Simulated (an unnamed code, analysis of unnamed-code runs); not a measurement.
# ZnS (F-43m): Li_Zn, q = −1

Aim: the structure, spin and electronic states of Li_Zn in ZnS (F-43m) with charge −1. The model is a cell of 64 host atoms with 1 Zn taken out and 1 Li put in.

Main program and level: unnamed code; plane-wave PAW DFT, PBE; relaxation and single points of a defect supercell at fixed charge in a uniform background.

## 1. The starting structure

The cell holds 64 atoms: 31 Zn, 32 S and 1 Li. Its edges and angles: a = 10.887 Å, b = 10.887 Å, c = 10.887 Å, α = 90.0°, β = 90.0°, γ = 90.0°. It derives from ZnS (space group F-43m). Nearest the centre at fractional (0.500, 0.500, 0.500): Li57 at 0.00 Å, S31 at 2.36 Å, S53 at 2.36 Å, S8 at 2.36 Å, S46 at 2.36 Å, Zn50 at 3.85 Å, Zn28 at 3.85 Å, Zn12 at 3.85 Å. The cell carries charge −1.

Coordinates:

```xyz
64
Lattice="10.8871 0.0000 0.0000 0.0000 0.0000 -10.8871 0.0000 10.8871 0.0000" Properties=species:S:1:pos:R:3 pbc="T T T"
Zn    0.0000    0.0000    0.0000
Zn    0.0000    2.7218   -2.7218
Zn    2.7218    2.7218    0.0000
Zn    2.7218    0.0000   -2.7218
S     1.3609    4.0826   -1.3609
S     1.3609    1.3609   -4.0826
S     4.0826    1.3609   -1.3609
S     4.0826    4.0826   -4.0826
Zn    0.0000    5.4435    0.0000
Zn    0.0000    8.1653   -2.7218
Zn    2.7218    8.1653    0.0000
Zn    2.7218    5.4435   -2.7218
S     1.3609    9.5262   -1.3609
S     1.3609    6.8044   -4.0826
S     4.0826    6.8044   -1.3609
S     4.0826    9.5262   -4.0826
Zn    0.0000    0.0000   -5.4435
Zn    0.0000    2.7218   -8.1653
Zn    2.7218    2.7218   -5.4435
Zn    2.7218    0.0000   -8.1653
S     1.3609    4.0826   -6.8044
S     1.3609    1.3609   -9.5262
S     4.0826    1.3609   -6.8044
S     4.0826    4.0826   -9.5262
Zn    0.0000    5.4435   -5.4435
Zn    0.0000    8.1653   -8.1653
Zn    2.7218    8.1653   -5.4435
Zn    2.7218    5.4435   -8.1653
S     1.3609    9.5262   -6.8044
S     1.3609    6.8044   -9.5262
S     4.0826    6.8044   -6.8044
S     4.0826    9.5262   -9.5262
Zn    5.4435    0.0000    0.0000
Zn    5.4435    2.7218   -2.7218
Zn    8.1653    2.7218    0.0000
Zn    8.1653    0.0000   -2.7218
S     6.8044    4.0826   -1.3609
S     6.8044    1.3609   -4.0826
S     9.5262    1.3609   -1.3609
S     9.5262    4.0826   -4.0826
Zn    5.4435    5.4435    0.0000
Zn    5.4435    8.1653   -2.7218
Zn    8.1653    8.1653    0.0000
Zn    8.1653    5.4435   -2.7218
S     6.8044    9.5262   -1.3609
S     6.8044    6.8044   -4.0826
S     9.5262    6.8044   -1.3609
S     9.5262    9.5262   -4.0826
Zn    5.4435    0.0000   -5.4435
Zn    5.4435    2.7218   -8.1653
Zn    8.1653    2.7218   -5.4435
Zn    8.1653    0.0000   -8.1653
S     6.8044    4.0826   -6.8044
S     6.8044    1.3609   -9.5262
S     9.5262    1.3609   -6.8044
S     9.5262    4.0826   -9.5262
Li    5.4435    5.4435   -5.4435
Zn    5.4435    8.1653   -8.1653
Zn    8.1653    8.1653   -5.4435
Zn    8.1653    5.4435   -8.1653
S     6.8044    9.5262   -6.8044
S     6.8044    6.8044   -9.5262
S     9.5262    6.8044   -6.8044
S     9.5262    9.5262   -9.5262
```

Known beforehand: the electronic dielectric constant, 5.95, and the static one, 9.38, from a response run on this crystal (DFPT, PBE) at that run's own cell.

The cell's shortest repeat is 10.9 Å.

## 2. Relaxing the atoms, PBE

Random displacements of about 0.05 Å break the site symmetry at the start, so that the relaxation can reach a distorted minimum if there is one. Forces are taken at the zone centre alone. The cell holds 1 electron more than the neutral one, with a uniform background that keeps it neutral on the whole.

The input, qm1.relax_smeared/input.yaml:

```yaml
crystal:
  lattice:
    - [5.44352642, 0.0, 0.0]
    - [0.0, 0.0, -5.44352642]
    - [0.0, 5.44352642, 0.0]
  atoms:
    - { symbol: Zn, position: [0.0, 0.0, 0.0] }
    - { symbol: Zn, position: [0.0, 0.5, 0.5] }
    - { symbol: Zn, position: [0.5, 0.0, 0.5] }
    - { symbol: Zn, position: [0.5, 0.5, 0.0] }
    - { symbol: S, position: [0.25, 0.25, 0.75] }
    - { symbol: S, position: [0.25, 0.75, 0.25] }
    - { symbol: S, position: [0.75, 0.25, 0.25] }
    - { symbol: S, position: [0.75, 0.75, 0.75] }
  supercell: [2, 2, 2]
  defects: [{ substitution: { at: 56, symbol: Li } }]
total_charge: -1
basis:
  ecutwfc: 420
  xc_grid: 2
hamiltonian:
  xc: pbe
kpoints:
  mp_grid: { grid: [1, 1, 1] }
scf:
  occupations: { method: fermi_dirac, width: 0.01 }
  max_iter: 60
output:
  forces: true
  charged_corrections: { epsilon: 5.95, static_epsilon: 9.38 }
relax:
  f_tol: 0.01
  max_steps: 80
  random_displacement: { amplitude: 0.05, seed: 9608 }
checkpoint:
  write: "../qm1.relax_smeared.run"
  compress: false
  write_wavefunctions: true
  write_every: 100000
```

Run with:

```sh
dft run input.yaml --threads 8 --pin off --max-ram 14131MiB --backend cpu --events-out ev --progress --plain --runs-dir out
```

Numbers of over 12 decimals in the logs are rounded to 6 here.

The log of the run:

```text
[... repeated set-up lines and file paths are left out, and long positions are rounded to six places ...]
Engine: dft, aarch64-unknown-linux-gnu
Pseudopotentials: kind: paw
Pseudopotential: Zn, paw, valence charge 12, recommended cutoff 420 eV (normal), Zn.paw
Pseudopotential: S, paw, valence charge 6, recommended cutoff 420 eV (normal), S.paw
Pseudopotential: Li, paw, valence charge 3, recommended cutoff 420 eV (normal), Li.paw
Functional definition: PBE
  parameter kappa = 0.804
  parameter beta = 0.066725
  exchange = pbe_x(kappa = kappa, mu = beta*pi^2/3)
  correlation = pbe_c(beta = beta)
Crystal: 64 atoms, lattice volume = 1290.420 Å³
Basis set: ecut = 420 eV, 25269 PW (Γ), exchange–correlation on 150×150×150 points (8 copies of the dense FFT grid, shifted against one another)
Bands: 348, of which v1, the nominal top of the filled ones, is band 284 counted from 1 (283 counted from 0)
Symmetry: 1 space group operations
k-points: 1
Non-local potential: Zn, projectors of the file, l = 0: 2, l = 1: 2, l = 2: 3, l = 3: 1
Non-local potential: S, projectors of the file, l = 0: 2, l = 1: 2, l = 2: 2
Non-local potential: Li, projectors of the file, l = 0: 3, l = 1: 2, l = 2: 1
PAW form: soft (Blöchl's): semilocal exchange-correlation on the pseudo side does not see the compensation charge
PAW one-centre angular grid: Zn, 590 points (default); XC on 64 Gauss nodes
PAW one-centre angular grid: S, 110 points (default); XC on 64 Gauss nodes
PAW one-centre angular grid: Li, 110 points (default); XC on 64 Gauss nodes
Initial density: superposition of atomic densities (neutral atoms scaled as one to the charged cell's electrons: chi_scale 0, normalization atom), corrected by the library's trained network
Initial wavefunctions: pseudopotential atomic-orbital guess
Functional: x = pbe(κ = 0.804, μ = 0.219515), c = pbe(β = 0.066725)
SCF iter   1: F=—  HF=-132005.312622 eV  |F-HF|=—  |Δ(HF+E_count)|=         —  Δρ=7.68e-3  dr2=5.54e-1  ethr=1.77e-3  ⟨swp⟩=6.0  Hψ=1490  notcnv=0  defer=20
preconditioner: auto → Resta (q_TF=auto, 2.380 Å⁻¹)  ε∞=6.5  [insulator: Δε(μ)=1.965 eV  Ē_g=10.492 eV  σ=0.010 eV  W_gap=1.00  n_scr=304 (ndim 8)  ℏωp=24.6 eV  f_vac=0.031  D(μ)=0.00/eV (n_scr^D=0)  ε∞_Penn≈6.5]
SCF iter   2: F=—  HF=-132005.148147 eV  |F-HF|=—  |Δ(HF+E_count)|=   1.64e-1  Δρ=9.57e-4  dr2=1.09e-2  ethr=9.75e-5  ⟨swp⟩=3.0  Hψ=663  notcnv=0  defer=56
SCF iter   3: F=—  HF=-132005.120347 eV  |F-HF|=—  |Δ(HF+E_count)|=   2.78e-2  Δρ=1.07e-3  dr2=1.83e-2  ethr=1.92e-6  ⟨swp⟩=2.0  Hψ=551  notcnv=0  defer=56
SCF iter   4: F=—  HF=-132005.116785 eV  |F-HF|=—  |Δ(HF+E_count)|=   3.56e-3  Δρ=2.62e-4  dr2=1.74e-3  ethr=1.92e-6  ⟨swp⟩=2.0  Hψ=551  notcnv=0  defer=56
SCF iter   5: F=—  HF=-132005.117111 eV  |F-HF|=—  |Δ(HF+E_count)|=   3.26e-4  Δρ=1.02e-4  dr2=1.75e-4  ethr=3.06e-7  ⟨swp⟩=2.0  Hψ=543  notcnv=0  defer=56
SCF iter   6: F=—  HF=-132005.117148 eV  |F-HF|=—  |Δ(HF+E_count)|=   3.74e-5  Δρ=5.70e-5  dr2=3.53e-5  ethr=3.08e-8  ⟨swp⟩=2.0  Hψ=553  notcnv=0  defer=56
SCF iter   7: F=—  HF=-132005.117135 eV  |F-HF|=—  |Δ(HF+E_count)|=   1.34e-5  Δρ=1.81e-5  dr2=7.81e-6  ethr=6.22e-9  ⟨swp⟩=2.0  Hψ=543  notcnv=0  defer=56
SCF iter   8: F=-132005.117140 eV  HF=-132005.117140 eV  |F-HF|=2.73e-7  |Δ(HF+E_count)|=   4.88e-6  Δρ=4.96e-6  dr2=5.94e-7  ethr=4.40e-10  ⟨swp⟩=4.0  Hψ=1203  notcnv=0
SCF 1 converged in 8 iterations: F = -132005.117140 eV  dr2 = 5.94e-7
  greatest PAW one-centre occupation: 1.000 electrons in one spin orbital (limit 2), on the Li atom at site 56 (counted from 0), in its partial waves of l = 0
relax step   1: F+E_penalty+E_count = -132005.11714018 eV  Δ(F+E_penalty+E_count) = +0.000e0 eV  max|allowed force component| = 7.632e-1 eV/Å  Δτ_max = 0.0000 Å  (8 SCF iters, dr2 threshold 2.50e-6 eV, accepted)
[... the SCF cycles and remarks between the steps are left out from here to the last step ...]
relax step   2: F+E_penalty+E_count = -132005.64968194 eV  Δ(F+E_penalty+E_count) = -5.325e-1 eV  max|allowed force component| = 4.131e-1 eV/Å  Δτ_max = 0.0637 Å  (6 SCF iters, dr2 threshold 3.64e-5 eV, accepted)
relax step   3: F+E_penalty+E_count = -132005.84098032 eV  Δ(F+E_penalty+E_count) = -1.913e-1 eV  max|allowed force component| = 2.048e-2 eV/Å  Δτ_max = 0.0616 Å  (7 SCF iters, dr2 threshold 1.07e-5 eV, accepted)
relax step   4: F+E_penalty+E_count = -132005.84098378 eV  Δ(F+E_penalty+E_count) = -3.464e-6 eV  max|allowed force component| = 2.049e-2 eV/Å  Δτ_max = 0.0000 Å  (4 SCF iters, accepted)
relax step   5: F+E_penalty+E_count = -132005.84109415 eV  Δ(F+E_penalty+E_count) = -1.104e-4 eV  max|allowed force component| = 1.137e-2 eV/Å  Δτ_max = 0.0097 Å  (6 SCF iters, accepted)
SCF iter   1: F=—  HF=-132005.841888 eV  |F-HF|=—  |Δ(HF+E_count)|=         —  Δρ=1.18e-4  dr2=1.03e-4  ethr=1.64e-7  ⟨swp⟩=5.0  Hψ=936  notcnv=0  defer=56
SCF iter   2: F=—  HF=-132005.841882 eV  |F-HF|=—  |Δ(HF+E_count)|=   5.31e-6  Δρ=6.34e-5  dr2=3.39e-5  ethr=1.81e-8  ⟨swp⟩=2.0  Hψ=434  notcnv=0  defer=56
SCF iter   3: F=—  HF=-132005.841346 eV  |F-HF|=—  |Δ(HF+E_count)|=   5.36e-4  Δρ=1.27e-5  dr2=2.58e-6  ethr=5.97e-9  ⟨swp⟩=2.0  Hψ=547  notcnv=0  defer=56
SCF iter   4: F=—  HF=-132005.841346 eV  |F-HF|=—  |Δ(HF+E_count)|=   1.42e-7  Δρ=1.08e-5  dr2=1.13e-6  ethr=4.53e-10  ⟨swp⟩=2.0  Hψ=543  notcnv=0  defer=56
SCF iter   5: F=—  HF=-132005.841346 eV  |F-HF|=—  |Δ(HF+E_count)|=   5.01e-7  Δρ=2.52e-6  dr2=1.31e-7  ethr=1.99e-10  ⟨swp⟩=2.0  Hψ=543  notcnv=0  defer=56
SCF iter   6: F=-132005.841346 eV  HF=-132005.841346 eV  |F-HF|=3.46e-9  |Δ(HF+E_count)|=   3.31e-8  Δρ=8.18e-7  dr2=1.55e-8  ethr=1.76e-11  ⟨swp⟩=4.0  Hψ=1136  notcnv=0
SCF 6 converged in 6 iterations: F = -132005.841346 eV  dr2 = 1.55e-8
relax step   6: F+E_penalty+E_count = -132005.84134580 eV  Δ(F+E_penalty+E_count) = -2.516e-4 eV  max|allowed force component| = 7.743e-4 eV/Å  Δτ_max = 0.0047 Å  (6 SCF iters, accepted)
NSCF: frozen V_eff on 1 k-points
the band table was solved once a step of the walk had ended and its energy, with any forces and stress, was formed, with the checks that follow a solve (1334 applications of the Hamiltonian). They found nothing against the state; [...]
SCF converged after 6 iterations
Free energy (F): -132005.841346 eV
Harris-Foulkes:  -132005.841346 eV  (|F-HF|=3.46e-9)
Internal energy: -132005.841346 eV  (E = F + TS)
E sigma→0 (E₀):  -132005.841346 eV
Fermi energy:    6.457612 eV
--- Per-component energies (eV) ---
  E_band       = -86.118878
  E_kinetic    = 7522.038682
  E_local      = -64626.091276  (includes V_loc(G=0)·N_el)
  E_nonlocal   = 19929.890739
  E_hartree    = 27013.922649
  E_xc         = -7376.783591
  E_vxc        = -4430.289779  (∫ρ·V_xc dr)
  E_paw        = -75917.008560  (= ΣΔE_a)
  E_vpaw       = -12509.493708  (= ΣTr[D̂ρ^β])
  E_aug_tail   = -0.010823  (compensation charges beyond the density's cutoff)
  E_ewald      = -38551.799166
  E_smearing   = -0.000000  (= −TS)
  E_closure    = -0.000000  (closes the sum)
  E_deformation_potential = -11.527379  (in the stress; not in F)
  Σ components = -132005.841346   (vs F -132005.841346, Δ=0.00e0)
--- Forces (eV/Å), atoms counted from 1 ---
  atom   1  Zn    -0.00002727     0.00002760    -0.00022175
  atom   2  Zn     0.00028762    -0.00012997     0.00021430
  [... 5 atoms left out ...]
  atom   8  S      0.00019398     0.00015374    -0.00024005
  [... 3 atoms left out ...]
  atom  12  Zn    -0.00064293    -0.00016045     0.00045814
  [... 6 atoms left out ...]
  atom  19  Zn    -0.00037808    -0.00055026     0.00020766
  [... 11 atoms left out ...]
  atom  31  S      0.00007435    -0.00014279     0.00017741
  [... 2 atoms left out ...]
  atom  34  Zn    -0.00039031    -0.00063368     0.00069673
  [... 7 atoms left out ...]
  atom  42  Zn     0.00023301     0.00034225     0.00077432
  [... 1 atom left out ...]
  atom  44  Zn     0.00050652     0.00030448     0.00047575
  [... 1 atom left out ...]
  atom  46  S     -0.00028056    -0.00019799    -0.00024146
  [... 6 atoms left out ...]
  atom  53  S     -0.00005428     0.00010651     0.00022306
  [... 3 atoms left out ...]
  atom  57  Li     0.00000462    -0.00005741    -0.00004622
  [... 7 atoms left out ...]
  max |Σ_I F_I| component: 6.75e-7 eV/Å
--- Charged-cell corrections in eV (Makov–Payne, q = -1.000 e, ε = 9.380) ---
  F (periodic)     = -132005.841346  (uncorrected; the corrections below are reported, never added to it)
  E_corr1          = +0.200038  (monopole, q²α_M/2εL)
  F Makov-Payne    = -132005.641307  (F + E_corr1; no measured alignment; for a localised charge, not one spread in a band: unchecked)
  no potential alignment in this run, which stands beside a crystal: run the host's input off dft write-host-input, and read the two finished runs by dft place-levels (neither reads a slab, a wire or a sheet, whose cell leaves a vacuum)
--- Band table (eV) ---
  k-point 0: bands = ["-38.4678", "-7.5696", "-7.0531", "-7.0531", [... 340 left out ...] "12.1136", "12.2941", "12.2941", "12.2942"]
--- Relaxed structure (6 steps of the walk, 6 accepted, 0 SCFs on fresh bases) ---
  F+E_penalty+E_count = -132005.84134580 eV   max|allowed force component| = 7.743e-4 eV/Å
  atoms:
    - { symbol: Zn, position: [-0.000179, -0.000353, 0.000494] }
    - { symbol: Zn, position: [-0.000313, 0.250078, 0.250913] }
    [... 5 atoms left out ...]
    - { symbol: S, position: [0.373453, 0.373292, 0.374132] }
    [... 3 atoms left out ...]
    - { symbol: Zn, position: [0.251363, 0.251198, 0.497684] }
    [... 6 atoms left out ...]
    - { symbol: Zn, position: [0.251358, 0.496845, 0.252041] }
    [... 11 atoms left out ...]
    - { symbol: S, position: [0.373460, 0.626010, 0.626852] }
    [... 2 atoms left out ...]
    - { symbol: Zn, position: [0.497015, 0.251204, 0.252045] }
    [... 7 atoms left out ...]
    - { symbol: Zn, position: [0.502625, 0.251209, 0.748955] }
    [... 1 atom left out ...]
    - { symbol: Zn, position: [0.748276, 0.251195, 0.503299] }
    [... 1 atom left out ...]
    - { symbol: S, position: [0.626183, 0.373287, 0.626854] }
    [... 6 atoms left out ...]
    - { symbol: S, position: [0.626176, 0.626015, 0.374130] }
    [... 3 atoms left out ...]
    - { symbol: Li, position: [0.499821, 0.499647, 0.500494] }
    [... 7 atoms left out ...]
```

It took 35 s on 8 threads of Arm Neoverse V1, shared host; peak memory 1.7 GiB.

Relaxation path:

| step | energy less that of the first step (eV) | largest force component (eV/Å) |
| --- | --- | --- |
| 1 | 0.0000 | 0.7632 |
| 2 | -0.5325 | 0.4131 |
| 3 | -0.7238 | 0.0205 |
| 4 | -0.7238 | 0.0205 |
| 5 | -0.7240 | 0.0114 |
| 6 | -0.7242 | 0.0008 |

The atoms that moved most (Å, from the sites as typed, ahead of the random displacement, the mean shift of all atoms taken out):

| atom | dx | dy | dz | length |
| --- | --- | --- | --- | --- |
| Zn58 | -0.031 | -0.017 | 0.017 | 0.039 |
| Zn60 | -0.017 | -0.031 | 0.017 | 0.039 |
| Zn59 | -0.017 | -0.017 | 0.031 | 0.039 |
| Zn42 | 0.031 | -0.017 | -0.017 | 0.039 |
| Zn12 | 0.017 | -0.031 | -0.017 | 0.039 |
| Zn34 | -0.031 | 0.017 | -0.017 | 0.039 |
| Zn51 | -0.017 | 0.017 | -0.031 | 0.039 |
| Zn27 | 0.017 | -0.017 | -0.031 | 0.039 |

The largest force component ends at 0.0008 eV/Å, within the tolerance of 0.01 eV/Å. The energy fell by 0.72 eV, counted from the randomly displaced start.

Neighbours of Li57 at the end:

| atom | distance (Å) |
| --- | --- |
| S31 | 2.383 |
| S46 | 2.383 |
| S8 | 2.383 |
| S53 | 2.383 |
| Zn34 | 3.825 |
| Zn59 | 3.825 |
| Zn42 | 3.825 |
| Zn27 | 3.825 |
| Zn60 | 3.825 |
| Zn28 | 3.825 |
| Zn12 | 3.825 |
| Zn44 | 3.825 |
| Zn51 | 3.825 |
| Zn58 | 3.826 |
| Zn19 | 3.826 |
| Zn50 | 3.826 |

[end of part 1 of 2]

[Logs are printed without paths, hosts, clocks, repeated set-up lines and the standing remarks that a program may print on its own settings, such as how far it seeks lower states.]

[Hosts, paths, dates, database ids (printed as entryN), source tags and the programs' standing remarks are cut or masked in the printed files.]

[A defect's name tells the site on which it was built; relaxed atoms can leave that site.]

[For some hosts the program warned that the k-mesh of the response run may be too coarse for force constants and the static dielectric constant; such warnings are not shown here.]
